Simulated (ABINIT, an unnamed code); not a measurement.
**A GW run on Ca3BiN (Pm-3m) in ABINIT, with inputs changed**

What do changed inputs do to GW on Ca3BiN (Pm-3m)?

Main program and level: ABINIT 10.8.3; LDA and many-body steps on it, plane waves.

## 1. Set-up

It takes space group Pm-3m (No. 221, cubic). Conventional cell: a = 4.888 Å, b = 4.888 Å, c = 4.888 Å, α = 90.00°, β = 90.00°, γ = 90.00°. Ca has 2 N at 2.44 Å nearest. Nearest to Bi lie 12 Ca at 3.46 Å. Nearest to N lie 6 Ca at 2.44 Å. Farther neighbours and most contacts between anions are not listed.

The cell and positions come from the Crystallography Open Database and are kept as given unless a step says otherwise. Spin-orbit coupling is left out unless a step names it.

## 2. Screening, 2×2×2 mesh, 102 bands, screening to 114.3 eV

This step: ABINIT 10.8.3; RPA screening on LDA, plane waves, norm-conserving pseudopotentials.

The RPA dielectric matrix is built and inverted for each q.

run.abi reads:

```
acell 3*1.0 Angstrom
rprim 
  4.888400000000 0.000000000000 0.000000000000
  0.000000000000 4.888400000000 0.000000000000
  0.000000000000 0.000000000000 4.888400000000
ntypat 3
znucl 20 83 7
natom 5
typat 1 1 1 2 3
xred 
  0.000000000000 0.500000000000 0.500000000000
  0.500000000000 0.000000000000 0.500000000000
  0.500000000000 0.500000000000 0.000000000000
  0.000000000000 0.000000000000 0.000000000000
  0.500000000000 0.500000000000 0.500000000000
pp_dirpath "pseudos"
pseudos "Ca.upf, Bi.upf, N.upf"
ecut 36
ngkpt 2 2 2
nshiftk 1
shiftk 0 0 0
kptopt 1
chksymbreak 0
istwfk *1
occopt 1
irdwfk 1
optdriver 3
nband 102
ecuteps 4.2
inclvkb 2
awtr 1
symchi 1
indata_prefix "in"
outdata_prefix "out"
tmpdata_prefix "tmp"
```

Started as:

```sh
OMP_NUM_THREADS=1 mpirun -n 4 abinit run.abi > log
```

What it wrote:

```text
.Version 10.8.3 of ABINIT. v10.8.2 released Aug 2026.

 Symmetries : space group Pm -3 m (#221); Bravais cP (primitive cubic)
[... echo of the input left out ...]
== DATASET  1 ==================================================================
-   mpi_nproc: 4, omp_nthreads: 1 (-1 if OMP is not activated)

--- !DatasetInfo
iteration_state: {dtset: 1, }
dimensions: {natom: 5, nkpt: 4, mband: 102, nsppol: 1, nspinor: 1, nspden: 1, mpw: 8217, }
cutoff_energies: {ecut:  36.0, pawecutdg:  -1.0, }
electrons: {nelect:   5.00000000E+01, charge:   0.00000000E+00, occopt:   1.00000000E+00, tsmear:   1.00000000E-02, }

 SCREENING: Calculation of the susceptibility and dielectric matrices

 Based on a program developped by R.W. Godby, V. Olevano, G. Onida, and L. Reining.
 Incorporated in ABINIT by V. Olevano, G.-M. Rignanese, and M. Torrent.
.Using double precision arithmetic ; gwpc =  8

[... cell and pseudopotentials left out ...]
--------------------------------------------------------------------------------

 ==== K-mesh for the wavefunctions ====
 Number of points in the irreducible wedge :     4
[... list of points left out ...]
 Together with 48 symmetry operations and time-reversal symmetry
 yields     8 points in the full Brillouin Zone.

 ==== Q-mesh for the screening function ====
 Number of points in the irreducible wedge :     4
[... list of points left out ...]
 Together with 48 symmetry operations and time-reversal symmetry
 yields     8 points in the full Brillouin Zone.

 setmesh: FFT mesh size selected  =    36x   36x   36
          total number of points  =        46656

 vcoul_init : cutoff-mode = AUXILIARY_FUNCTION
 q-points for optical limit:   1
     1)      0.000010    0.000020    0.000030

- screening: taking advantage of time-reversal symmetry
- Maximum band index for partially occupied states nbvw = 25
- Remaining bands to be divided among processors   nbcw = 77
- Number of bands treated by each node ~19

 Number of electrons calculated from density =   50.0000; Expected =   50.0000
 average of density, n =  0.063427
 r_s =    1.5555
 omega_plasma =   24.2936 [eV]

 calculating chi0 at frequencies [eV] :
  1    0.000000E+00    0.000000E+00
  2    0.000000E+00    2.429362E+01

--------------------------------------------------------------------------------
  q-point number  1        q = ( 0.000000, 0.000000, 0.000000) [r.l.u.]
--------------------------------------------------------------------------------
[... chi0 elements left out ...]
 For q-point:  0.000010 0.000020 0.000030
  dielectric constant = 309.8948
  dielectric constant without local fields = 366.8765

  Average fulfillment of the sum rule on Im[epsilon] for q-point    1 :     53.51  [%]
[... wings left out ...]
  q-point number  2        q = ( 0.500000, 0.000000, 0.000000) [r.l.u.]
--------------------------------------------------------------------------------
[... chi0 elements left out ...]
  Average fulfillment of the sum rule on Im[epsilon] for q-point    2 :     62.12  [%]

 [... 2 further q-points ...]
```

It took 22 s on 4 MPI ranks of Arm Neoverse V1, shared host; peak memory 1.1 GiB; 86 s of CPU time.

Numbers from this step:

```
ε∞ with local fields, on this mesh, along the program's q direction : 309.9
the same without local fields                                       : 366.9
plasma frequency                                                    : 24.29 eV
plane waves in the screening matrix                                 : 341
```

Local fields lower ε∞ by 16 %. The value itself is an artefact of the mesh, where one narrow direct gap carries too much weight.

## 3. Base

The self-energy is evaluated for the states that the input lists, and the levels follow from it, in one-shot runs by the linearised quasiparticle equation.

This step: G0W0 on LDA, plane waves, norm-conserving pseudopotentials.

run.abi: that of step 2 with these lines changed.

```diff
@@ -26,8 +26,15 @@
 irdwfk 1
-optdriver 3
+optdriver 4
 nband 102
+gwcalctyp 0
+ecutsigx 36
+symsigma 1
+nkptgw 1
+kptgw 
+  0.0000000000 0.0000000000 0.0000000000
+bdgw 
+  23 27
 ecuteps 4.2
-inclvkb 2
-awtr 1
-symchi 1
+irdscr 1
+ppmodel 1
 indata_prefix "in"
```

What it wrote:

```text
.Version 10.8.3 of ABINIT. v10.8.2 released Aug 2026.

 Symmetries : space group Pm -3 m (#221); Bravais cP (primitive cubic)
[... echo of the input left out ...]
== DATASET  1 ==================================================================
-   mpi_nproc: 4, omp_nthreads: 1 (-1 if OMP is not activated)

--- !DatasetInfo
iteration_state: {dtset: 1, }
dimensions: {natom: 5, nkpt: 4, mband: 102, nsppol: 1, nspinor: 1, nspden: 1, mpw: 8217, }
cutoff_energies: {ecut:  36.0, pawecutdg:  -1.0, }
electrons: {nelect:   5.00000000E+01, charge:   0.00000000E+00, occopt:   1.00000000E+00, tsmear:   1.00000000E-02, }

 SIGMA: Calculation of the GW corrections

 Based on a program developped by R.W. Godby, V. Olevano, G. Onida, and L. Reining.
 Incorporated in ABINIT by V. Olevano, G.-M. Rignanese, and M. Torrent.
.Using double precision arithmetic ; gwpc =  8

[... cell and pseudopotentials left out ...]
--------------------------------------------------------------------------------

 ==== K-mesh for the wavefunctions ====
 Number of points in the irreducible wedge :     4
[... list of points left out ...]
 Together with 48 symmetry operations and time-reversal symmetry
 yields     8 points in the full Brillouin Zone.

 ==== Q-mesh for screening function ====
 Number of points in the irreducible wedge :     4
[... list of points left out ...]
 Together with 48 symmetry operations and time-reversal symmetry
 yields     8 points in the full Brillouin Zone.

 vcoul_init : cutoff-mode = AUXILIARY_FUNCTION
 q-points for optical limit:   1
     1)      0.000010    0.000020    0.000030
 setmesh: FFT mesh size selected  =    50x   50x   50
          total number of points  =       125000

 Number of electrons calculated from density =   50.0000; Expected =   50.0000
 average of density, n =  0.063427
 r_s =    1.5555
 omega_plasma =   24.2936 [eV]

 === KS Band Gaps ===
  >>>> For spin  1
   Minimum direct gap =   0.3368 [eV], located at k-point      :   0.0000  0.0000  0.0000
   Fundamental gap    =   0.3368 [eV], Top of valence bands at :   0.0000  0.0000  0.0000
                                       Bottom of conduction at :   0.0000  0.0000  0.0000
 SIGMA fundamental parameters:
 PLASMON POLE MODEL  1
 number of plane-waves for SigmaX                 8217
 number of plane-waves for SigmaC and W            341
 number of plane-waves for wavefunctions          8217
 number of bands                                   102
 number of independent spin polarizations            1
 number of spinorial components                      1
 number of k-points in IBZ                           4
 number of q-points in IBZ                           4
 number of symmetry operations                      48
 number of k-points in BZ                            8
 number of q-points in BZ                            8
 number of frequencies for dSigma/dE                 9
 frequency step for dSigma/dE [eV]                0.25
 number of omega for Sigma on real axis              0
 max omega for Sigma on real axis  [eV]           0.00
 zcut for avoiding poles [eV]                     0.10

 EPSILON^-1 parameters (SCR file):
 dimension of the eps^-1 matrix on file            341
 dimension of the eps^-1 matrix used               341
 number of plane-waves for wavefunctions          8217
 number of bands                                   102
 number of q-points in IBZ                           4
 number of frequencies                               2
 number of real frequencies                          1
 number of imag frequencies                          1

 matrix elements of self-energy operator (all in [eV])

 Perturbative Calculation

--- !SelfEnergy_ee
iteration_state: {dtset: 1, }
kpoint     : [   0.000,    0.000,    0.000, ]
spin       : 1
KS_gap     :    0.337
QP_gap     :    1.168
Delta_QP_KS:    0.832
data: !SigmaeeData |
     Band     E0 <VxcDFT>   SigX SigC(E0)      Z dSigC/dE  Sig(E)    E-E0       E
       23   6.020 -13.609 -16.157   2.694   0.776  -0.288 -13.496   0.113   6.133
       24   6.020 -13.609 -16.157   2.694   0.776  -0.288 -13.496   0.113   6.133
       25   6.020 -13.609 -16.157   2.694   0.776  -0.288 -13.496   0.113   6.133
       26   6.357 -10.000  -4.814  -4.007   0.802  -0.247  -9.055   0.945   7.302
       27   6.357 -10.000  -4.814  -4.007   0.802  -0.247  -9.055   0.945   7.302

== END DATASET(S) ==============================================================
================================================================================

 -outvars: echo values of variables after computation  --------
           etotal      0.0000000000E+00
            nband         102
             nkpt           4
          spgroup         221
 [... the other variables as echoed above ...]

 Calculation completed.
```

The job ended after 6.8 s (4 MPI ranks; peak memory 0.93 GiB; 27 s of CPU time).

This step gave:

* G0W0 gap on the points computed: 1.169 eV
* starting gap on the mesh: 0.3369 eV
* k of the valence top: 0, 0, 0
* k of the conduction bottom: 0, 0, 0
* Z at the valence top: 0.776
* Z at the conduction bottom: 0.802
* least direct G0W0 gap on the computed points: 1.169 eV

The gap on the mesh goes from 0.34 eV to 1.17 eV, a correction of +0.83 eV.

## 4. Contour deformation on a plasmon-pole file

run.abi: that of step 3 with these lines changed.

```diff
@@ -28,3 +28,3 @@
 nband 102
-gwcalctyp 0
+gwcalctyp 2
 ecutsigx 36
@@ -38,3 +38,2 @@
 irdscr 1
-ppmodel 1
 indata_prefix "in"
```

What it wrote:

```text
.Version 10.8.3 of ABINIT. v10.8.2 released Aug 2026.

 Symmetries : space group Pm -3 m (#221); Bravais cP (primitive cubic)
================================================================================
 Values of the parameters that define the memory need of the present run
     intxc =       0    ionmov =       0      iscf =       7    lmnmax =       6
     lnmax =       6     mgfft =      50  mpssoang =       3    mqgrid =    3001
     natom =       5  nloc_mem =       1    nspden =       1   nspinor =       1
    nsppol =       1      nsym =      48    n1xccc =    2501    ntypat =       3
    occopt =       1   xclevel =       1
-    mband =         102        mffmem =           1         mkmem =           1
       mpw =        8217          nfft =      125000          nkpt =           4
================================================================================
  Rough estimation (10% accuracy) of disk space for files :
================================================================================

--------------------------------------------------------------------------------
------------- Echo of variables that govern the present computation ------------
--------------------------------------------------------------------------------
 -outvars: echo values of preprocessed input variables --------
            acell      1.8897261259E+00  1.8897261259E+00  1.8897261259E+00 Bohr

             bdgw          23      27
      chksymbreak           0
             ecut      3.60000000E+01 Hartree
          ecuteps      4.20000000E+00 Hartree
         ecutsigx      3.60000000E+01 Hartree
          ecutwfn      3.60000000E+01 Hartree
-          fftalg         312
        gwcalctyp           2
           irdscr           1
           irdwfk           1

[...]
setmesh: FFT mesh size selected  =    50x   50x   50
          total number of points  =       125000

 Number of electrons calculated from density =   50.0000; Expected =   50.0000
 average of density, n =  0.063427
 r_s =    1.5555
 omega_plasma =   24.2936 [eV]

 === KS Band Gaps ===
  >>>> For spin  1
   Minimum direct gap =   0.3368 [eV], located at k-point      :   0.0000  0.0000  0.0000
   Fundamental gap    =   0.3368 [eV], Top of valence bands at :   0.0000  0.0000  0.0000
                                       Bottom of conduction at :   0.0000  0.0000  0.0000
 SIGMA fundamental parameters:
 CONTOUR DEFORMATION
 number of plane-waves for SigmaX                 8217
 number of plane-waves for SigmaC and W            341
 number of plane-waves for wavefunctions          8217
 number of bands                                   102
 number of independent spin polarizations            1
 number of spinorial components                      1
 number of k-points in IBZ                           4
 number of q-points in IBZ                           4
 number of symmetry operations                      48
 number of k-points in BZ                            8
 number of q-points in BZ                            8
 number of frequencies for dSigma/dE                 9
 frequency step for dSigma/dE [eV]                0.25
 number of omega for Sigma on real axis              0
 max omega for Sigma on real axis  [eV]           0.00
 zcut for avoiding poles [eV]                     0.10

 EPSILON^-1 parameters (SCR file):
 dimension of the eps^-1 matrix on file            341
 dimension of the eps^-1 matrix used               341
 number of plane-waves for wavefunctions          8217
 number of bands                                   102
 number of q-points in IBZ                           4
 number of frequencies                               2
 number of real frequencies                          1
 number of imag frequencies                          1

 matrix elements of self-energy operator (all in [eV])

 Perturbative Calculation

--- !ERROR
message: |
    Fatal error

--- !ERROR
message: |
    Fatal error

--- from the log ---
Fatal error
```

The job ended after 3.7 s (4 MPI ranks; peak memory 0.49 GiB).

The run stopped with an error after 3.7 s.

The fault put into this input: contour deformation on a plasmon-pole file.

## 5. The runs together

Times are wall times on 4 MPI ranks of Arm Neoverse V1, shared host, good to a factor of about two. A run's time includes the screening step that it read.

| run | mesh | bands | screening cutoff (eV) | DFT gap (eV) | gap on the mesh (eV) | direct (eV) | ε∞ used | time |
| --- | --- | --- | --- | --- | --- | --- | --- | --- |
| base | 2×2×2 | 102 | 114.3 | 0.337 | 1.169 | 1.169 | 309.89 | 28 s |

## 6. Results

- base: 1.169 eV
- known limits: not at the basis limit; exchange with frozen shells missing; screening runs away on this mesh; no spin-orbit coupling; coarse k mesh

**Reading.** Bands and cutoff are finite, so the gap is not at the basis limit. The miss can reach some tenths of an eV and take either sign; the mesh is an error of its own. In the G0W0 run levels were corrected at 1 k point alone, so a gap called «on the mesh» is the least over those, and an edge elsewhere would be missed. The 2×2×2 mesh is coarse for this cell, which bears on the long-range parts of exchange and screening. Where an edge is built on 6p states of lead, bismuth or thallium, scalar-relativistic gaps usually stand too wide, by a few tenths to over one eV. The norm-conserving file of at least one element keeps a d shell over frozen s and p shells of the same row. Exchange with those shells is missing from the self-energy, an error of 0.3 to 0.9 eV in cases checked, whose sign depends on which edge lies on those atoms. On this mesh the RPA ε∞ passes 90, more than nearly any semiconductor shows; a coarse mesh does this where one point with a narrow direct gap carries much weight. The screening is then too strong, and the G0W0 gap should not be taken as the material's. The many-body steps are scalar-relativistic: spin-orbit coupling is not in them.

[Paths, hosts, dates, memory and timing lines, banners, echoed tables and standing remarks are left out of the program output.]

[Logs are printed without paths, hosts, clocks, repeated set-up lines and the standing remarks that a program may print on its own settings, such as how far it seeks lower states.]

[Runs of the session that timed out or met a known fault of the program may be left out.]

[Hosts, paths, dates, database ids (printed as entryN), source tags and the programs' standing remarks are cut or masked in the printed files.]

[G0W0 gaps are taken among the corrected bands and points alone; a level outside them can change the order at an edge.]

[Where the unnamed code stands beside ABINIT at settings called matched, ABINIT's density can come from a denser mesh and the files from another edition; pairs whose starting gaps differed by over 0.03 eV were left out, so agreement reads better than it is.]
